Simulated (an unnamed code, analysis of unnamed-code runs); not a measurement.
# CrPO4 (Cmcm): does an added hole stay on Cr?, part 2 of 2

Question: does an added hole stay on the Cr atom where it is started in CrPO4 (Cmcm), and if so, how high is the barrier for a hop to another Cr site nearby? Model: a cell of 96 host atoms.

unnamed code; plane-wave PAW DFT, PBEsol+U; relaxation of all atoms of a supercell at fixed charge in a uniform background; PAW set soft_1.

So far. Step 2 (The cell without the carrier): The largest displacement from an ideal site is 0.005 Å.

## 3. The hole on the first site

The nearest neighbour or neighbours of the site start displaced and the site's starting moment is changed by the carrier's spin, since a carrier doesn't trap itself in the undistorted lattice.

A.relax/input.yaml reads:

```yaml
crystal:
  lattice:
    - [-5.17847984, 7.79716018, 6.16009111]
    - [5.17847984, -7.79716015, 6.16009108]
    - [5.17847984, 7.79716015, -6.16009108]
  atoms:
    - { symbol: Cr, position: [-6.4e-05, -0.000292, -0.000463], spin: 3.0 }
    - { symbol: Cr, position: [-7.9e-05, 0.499711, 0.499549], spin: 3.0 }
    - { symbol: Cr, position: [0.249933, 0.249721, 0.499546], spin: 3.0 }
[... 1 atom line left out ...]
    - { symbol: Cr, position: [0.499939, -0.000285, 0.499539], spin: 3.0 }
[... 2 atom lines left out ...]
    - { symbol: Cr, position: [0.749971, 0.749727, 0.499574], spin: 3.0 }
[... 4 atom lines left out ...]
    - { symbol: Cr, position: [0.499951, -0.000276, -0.000456], spin: -3.0 }
    - { symbol: Cr, position: [0.499934, 0.499727, 0.49954], spin: -2.0 }
    - { symbol: Cr, position: [0.749927, 0.249691, 0.499536], spin: -3.0 }
    - { symbol: Cr, position: [0.749941, 0.749713, -0.00043], spin: -3.0 }
[... 2 atom lines left out ...]
    - { symbol: P, position: [0.299726, 0.124723, 0.674318] }
[... 1 atom line left out ...]
    - { symbol: P, position: [0.549748, 0.374726, 0.174333] }
[... 1 atom line left out ...]
    - { symbol: P, position: [0.799728, 0.124729, 0.174309] }
    - { symbol: P, position: [0.799701, 0.624706, 0.674331] }
[... 2 atom lines left out ...]
    - { symbol: P, position: [0.450155, 0.124723, 0.324777] }
    - { symbol: P, position: [0.450169, 0.624713, 0.824777] }
    - { symbol: P, position: [0.700174, 0.374715, 0.824759] }
[... 2 atom lines left out ...]
    - { symbol: P, position: [0.950179, 0.62473, 0.3248] }
[... 2 atom lines left out ...]
    - { symbol: O, position: [0.38949, 0.001656, 0.141041] }
    - { symbol: O, position: [0.394803, 0.501495, 0.634005] }
    - { symbol: O, position: [0.639472, 0.251667, 0.641025] }
[... 7 atom lines left out ...]
    - { symbol: O, position: [0.605103, 0.497967, 0.365106] }
[... 1 atom line left out ...]
    - { symbol: O, position: [0.860384, 0.24777, 0.358036] }
    - { symbol: O, position: [0.860371, 0.747759, 0.858057] }
[... 2 atom lines left out ...]
    - { symbol: O, position: [0.3604, 0.001668, 0.611928] }
[... 1 atom line left out ...]
    - { symbol: O, position: [0.61044, 0.251686, 0.111969] }
    - { symbol: O, position: [0.605102, 0.739312, 0.606458] }
[... 1 atom line left out ...]
    - { symbol: O, position: [0.860369, 0.501643, 0.611957] }
[... 2 atom lines left out ...]
    - { symbol: O, position: [0.394788, 0.260131, 0.392641] }
[... 1 atom line left out ...]
    - { symbol: O, position: [0.639499, 0.49777, 0.887144] }
    - { symbol: O, position: [0.639494, 0.997746, 0.387146] }
[... 1 atom line left out ...]
    - { symbol: O, position: [0.889496, 0.747773, 0.38716] }
[... 2 atom lines left out ...]
    - { symbol: O, position: [0.363049, 0.480048, 0.382321] }
[... 1 atom line left out ...]
    - { symbol: O, position: [0.605557, 0.22889, 0.375993] }
    - { symbol: O, position: [0.605574, 0.728889, 0.876] }
    - { symbol: O, position: [0.855578, 0.47888, 0.875945] }
[... 1 atom line left out ...]
    - { symbol: O, position: [0.102644, 0.478883, 0.623105] }
[... 1 atom line left out ...]
    - { symbol: O, position: [0.352686, 0.228912, 0.623103] }
[... 3 atom lines left out ...]
    - { symbol: O, position: [0.852715, 0.22891, 0.123087] }
    - { symbol: O, position: [0.852707, 0.728875, 0.6231] }
[... 2 atom lines left out ...]
    - { symbol: O, position: [0.394346, 0.270533, 0.123131] }
[... 1 atom line left out ...]
    - { symbol: O, position: [0.644327, 0.020531, 0.123073] }
    - { symbol: O, position: [0.636811, 0.519402, 0.616748] }
    - { symbol: O, position: [0.894294, 0.270478, 0.62307] }
[... 3 atom lines left out ...]
    - { symbol: O, position: [0.397186, 0.020522, 0.375978] }
    - { symbol: O, position: [0.3972, 0.520514, 0.875981] }
[... 3 atom lines left out ...]
    - { symbol: O, position: [0.897195, 0.520524, 0.375993] }
total_charge: 1
basis:
  ecutwfc: 420
  xc_grid: 2
hamiltonian:
  xc: pbesol
  hubbard:
    sites: [{ species: Cr, l: d, u_eff: 5.0 }]
    projectors: ortho-atomic
  pseudopotentials: { kind: paw, paw: { folder: soft_1 }, xc_functional: pbe }
kpoints:
  mp_grid: { grid: [1, 1, 1] }
magnetization:
  spin_polarized: true
  initial_magnetization: 1
  spin_locking: { lock_magnetization: hard }
scf:
  occupations: { method: fermi_dirac, width: 0.01 }
  max_iter: 120
  lower_state_search: "off"
output:
  forces: true
relax:
  f_tol: 0.015
  max_steps: 70
  escape_saddle: false
checkpoint:
  write: "../A.relax.run"
  compress: false
  write_wavefunctions: true
  write_every: 100000
```

Command:

```
$ dft run input.yaml --threads 8 --pin off --max-ram 18841MiB --backend cpu --events-out ev --progress --plain --runs-dir out
```

Numbers of over 12 decimals in the logs are rounded to 6 here.

Output:

```text
[...]
Crystal: 96 atoms, lattice volume = 994.915 Å³
Basis set: ecut = 420 eV, 19443 PW (Γ), exchange–correlation on 150×150×150 points (8 copies of the dense FFT grid, shifted against one another)
Bands: 440, of which v1, the nominal top of the filled ones, is band 344 counted from 1 (343 counted from 0)
Symmetry: 1 space group operations
[...]
k-points: 1
[...]
Starting moments: Σ|m| = 47 μB on 16 of 96 sites
[...]
SCF iter   1: F=—  HF=-101321.707736 eV  |F-HF|=—  |Δ(HF+E_count)|=         —  Δρ=5.59e-2 (↑5.59e-2 ↓5.53e-2)  dr2=1.09e2  dr2_m=6.01e0  M=1.000 μB ∫|m|=59.365 μB  β_m=0.30  ethr=3.10e-3  ⟨swp⟩=6.0  Hψ=3528  notcnv=0  defer=73
[...]
SCF iter  14: F=-101327.041628 eV  HF=-101327.041630 eV  |F-HF|=2.27e-6  |Δ(HF+E_count)|=   1.19e-6  Δρ=1.62e-5 (↑8.49e-6 ↓1.62e-5)  dr2=4.35e-6  dr2_m=4.18e-7  M=1.000 μB ∫|m|=51.862 μB  ethr=8.19e-10  ⟨swp⟩=3.0  Hψ=2750  notcnv=0
SCF 1 converged in 14 iterations: F = -101327.041628 eV  dr2 = 4.35e-6
[...]
relax step   1: F+E_penalty+E_count = -101327.04162797 eV  Δ(F+E_penalty+E_count) = +0.000e0 eV  max|allowed force component| = 2.724e0 eV/Å  Δτ_max = 0.0000 Å  (14 SCF iters, dr2 threshold 5.63e-6 eV, accepted)
[...]
relax step   2: F+E_penalty+E_count = -101327.52884347 eV  Δ(F+E_penalty+E_count) = -4.872e-1 eV  max|allowed force component| = 1.759e0 eV/Å  Δτ_max = 0.0396 Å  (7 SCF iters, dr2 threshold 1.00e-4 eV, accepted)
relax step   3: F+E_penalty+E_count = -101326.36911275 eV  Δ(F+E_penalty+E_count) = +1.160e0 eV  max|allowed force component| = 1.932e0 eV/Å  Δτ_max = 0.2000 Å  (11 SCF iters, dr2 threshold 1.00e-4 eV, rejected (line search))
relax step   4: F+E_penalty+E_count = -101327.82376169 eV  Δ(F+E_penalty+E_count) = -2.949e-1 eV  max|allowed force component| = 3.955e-1 eV/Å  Δτ_max = 0.0683 Å  (16 SCF iters, accepted)
relax step   5: F+E_penalty+E_count = -101327.84353819 eV  Δ(F+E_penalty+E_count) = -1.978e-2 eV  max|allowed force component| = 2.063e-1 eV/Å  Δτ_max = 0.0211 Å  (8 SCF iters, dr2 threshold 9.77e-6 eV, accepted)
relax step   6: F+E_penalty+E_count = -101327.85242174 eV  Δ(F+E_penalty+E_count) = -8.884e-3 eV  max|allowed force component| = 4.662e-2 eV/Å  Δτ_max = 0.0109 Å  (10 SCF iters, dr2 threshold 2.66e-6 eV, accepted)
relax step   7: F+E_penalty+E_count = -101327.85319196 eV  Δ(F+E_penalty+E_count) = -7.702e-4 eV  max|allowed force component| = 1.709e-2 eV/Å  Δτ_max = 0.0028 Å  (9 SCF iters, accepted)
SCF iter   1: F=—  HF=-101327.852310 eV  |F-HF|=—  |Δ(HF+E_count)|=         —  Δρ=1.13e-4 (↑6.36e-5 ↓1.13e-4)  dr2=2.36e-4  dr2_m=2.97e-5  M=1.000 μB ∫|m|=52.050 μB  β_m=0.30  ethr=8.48e-8  ⟨swp⟩=4.5  Hψ=2151  notcnv=0  defer=184
[...]
SCF iter   8: F=-101327.853336 eV  HF=-101327.853336 eV  |F-HF|=1.40e-9  |Δ(HF+E_count)|=  1.89e-10  Δρ=9.59e-7 (↑7.28e-7 ↓9.59e-7)  dr2=1.28e-8  dr2_m=1.79e-9  M=1.000 μB ∫|m|=52.050 μB  ethr=1.46e-11  ⟨swp⟩=2.0  Hψ=2405  notcnv=0
SCF 8 converged in 8 iterations: F = -101327.853336 eV  dr2 = 1.28e-8
relax step   8: F+E_penalty+E_count = -101327.85333575 eV  Δ(F+E_penalty+E_count) = -1.438e-4 eV  max|allowed force component| = 9.301e-3 eV/Å  Δτ_max = 0.0010 Å  (8 SCF iters, accepted)
NSCF: frozen V_eff on 1 k-points
[...]
SCF converged after 8 iterations
Stability checked in part: among states of this total moment the steps that led to this state did not find it unstable. No probe was made; neither looks for a lower state of another moment (fixed_total_moment; see scf.lower_state_search)
Magnetization: 1.0000 μB (344.0000 up, 343.0000 down)
Absolute magnetization: 52.1827 μB (∫|ρ↑−ρ↓|, with the PAW one-centre terms)
[...]
Per-site moments (μB) at R_I (Å): [(2.452899, 0.800953), (2.452898, 0.800953), (2.452853, 0.800934), [... 93 left out ...]
Free energy (F): -101327.853336 eV
[...]
Internal energy: -101327.852917 eV  (E = F + TS)
E sigma→0 (E₀):  -101327.853126 eV
Entropy (-TS):   -0.000419 eV (-0.004 meV/atom)
Fermi energy:    7.306624 (↑ 8.361446, ↓ 7.259031) eV
[...]
--- Forces (eV/Å), atoms counted from 1 ---
  atom   1  Cr    -0.00000989     0.00002899    -0.00005483
  atom   2  Cr     0.00001563     0.00004483    -0.00006965
  [... 11 atoms left out ...]
  atom  14  Cr     0.00000933    -0.00011406    -0.00000086
  atom  15  Cr    -0.00088280    -0.00035998     0.00224971
  [... 8 atoms left out ...]
  atom  24  P      0.00007615     0.00104380    -0.00287053
  [... 2 atoms left out ...]
  atom  27  P     -0.00455156     0.00347894     0.00195848
  [... 9 atoms left out ...]
  atom  37  O      0.00203843    -0.00059900    -0.00036095
  [... 7 atoms left out ...]
  atom  45  O      0.00097177     0.00077230    -0.00006227
  [... 10 atoms left out ...]
  atom  56  O     -0.00150773     0.00256117     0.00058538
  [... 2 atoms left out ...]
  atom  59  O      0.00101591    -0.00079084     0.00006232
  [... 9 atoms left out ...]
  atom  69  O      0.00044756    -0.00172439    -0.00056462
  [... 16 atoms left out ...]
  atom  86  O     -0.00000517    -0.00263370    -0.00074962
  [... 10 atoms left out ...]
  max |Σ_I F_I| component: 3.48e-7 eV/Å
--- Band table (eV) ---
[...]
Occupation matrices written to <dir>
--- Relaxed structure (8 steps of the walk, 7 accepted, 0 SCFs on fresh bases) ---
  F+E_penalty+E_count = -101327.85333575 eV   max|allowed force component| = 9.301e-3 eV/Å
  atoms:
    - { symbol: Cr, position: [-5.4028764180740034e-5, -0.000287, -0.000455] }
    - { symbol: Cr, position: [-5.381366986813354e-5, 0.499713, 0.499545] }
    [... 11 atoms left out ...]
    - { symbol: Cr, position: [0.499947, 0.499714, 0.499546] }
    - { symbol: Cr, position: [0.749938, 0.249708, 0.499552] }
    [... 8 atoms left out ...]
    - { symbol: P, position: [0.799784, 0.624628, 0.674467] }
    [... 2 atoms left out ...]
    - { symbol: P, position: [0.450100, 0.124817, 0.324615] }
    [... 9 atoms left out ...]
    - { symbol: O, position: [0.640009, 0.251974, 0.641097] }
    [... 7 atoms left out ...]
    - { symbol: O, position: [0.609918, 0.497447, 0.358012] }
    [... 10 atoms left out ...]
    - { symbol: O, position: [0.859896, 0.501223, 0.611757] }
    [... 2 atoms left out ...]
    - { symbol: O, position: [0.389976, 0.248209, 0.387308] }
    [... 9 atoms left out ...]
    - { symbol: O, position: [0.606323, 0.229587, 0.376043] }
    [... 16 atoms left out ...]
    - { symbol: O, position: [0.643567, 0.519832, 0.623047] }
    [... 10 atoms left out ...]
```

The job ended after 2.5 min (8 threads of Arm Neoverse V1, shared host; peak memory 2.8 GiB; 19 min of CPU time).

The steps of the relaxation:

```csv
step,energy less that of the first step (eV),largest force component (eV/Å)
1,0.0000,2.7240
2,-0.4872,1.7587
3,0.6725,1.9318
4,-0.7821,0.3955
5,-0.8019,0.2063
6,-0.8108,0.0466
7,-0.8116,0.0171
8,-0.8117,0.0093
```

Relaxation step 3 was tried and not accepted.

The atoms that moved most (Å):

| atom | dx | dy | dz | length |
| --- | --- | --- | --- | --- |
| O86 | 0.000 | 0.098 | 0.005 | 0.099 |
| O67 | 0.000 | -0.098 | -0.006 | 0.098 |
| O59 | -0.064 | 0.014 | -0.070 | 0.096 |
| O54 | 0.064 | -0.014 | 0.070 | 0.096 |
| O45 | -0.064 | -0.014 | 0.070 | 0.096 |
| O36 | 0.064 | 0.014 | -0.070 | 0.096 |
| O82 | 0.000 | -0.001 | -0.009 | 0.009 |
| O81 | 0.000 | -0.001 | -0.009 | 0.009 |

The moves above count from the input, in which the site's nearest neighbours were already displaced; the distances below compare with the cell without the carrier.

Distances from Cr14 without and with the hole:

| atom | without (Å) | with (Å) |
| --- | --- | --- |
| O86 | 1.94 | 1.94 |
| O67 | 1.94 | 1.94 |
| O54 | 2.04 | 2.03 |
| O36 | 2.04 | 2.03 |
| O59 | 2.04 | 2.03 |
| O45 | 2.04 | 2.03 |

The largest changes of the moments are 0.03 μB on O68, 0.03 μB on O67 and 0.03 μB on O85. The carrier did not stay on the chosen site.

## 4. Summary of results

```yaml
carrier_trapped_on_the_chosen_site: no
size_of_the_moment_change_on_that_site: 0.01 μB
```

In words: With PBEsol+U (5 eV) (Cr d 5.0 eV) the hole does not stay on the chosen Cr atom: it is spread over more than 30 atoms in effect, so no hop between such sites was computed. The magnetic order was assumed and need not be the ground state; parallel spins on neighbours help a carrier to spread. The search for lower electronic states was switched off. Another U, a hybrid or another start may give another answer. What this leaves open: sampling at the zone centre alone can move energies of charged and open-shell states by tenths of an eV or more in cells of this size; gap and trapping depend on the U chosen (Cr d 5.0 eV).

[Logs are printed without paths, hosts, clocks, repeated set-up lines and the standing remarks that a program may print on its own settings, such as how far it seeks lower states.]

[Hosts, paths, dates, database ids (printed as entryN), source tags and the programs' standing remarks are cut or masked in the printed files.]
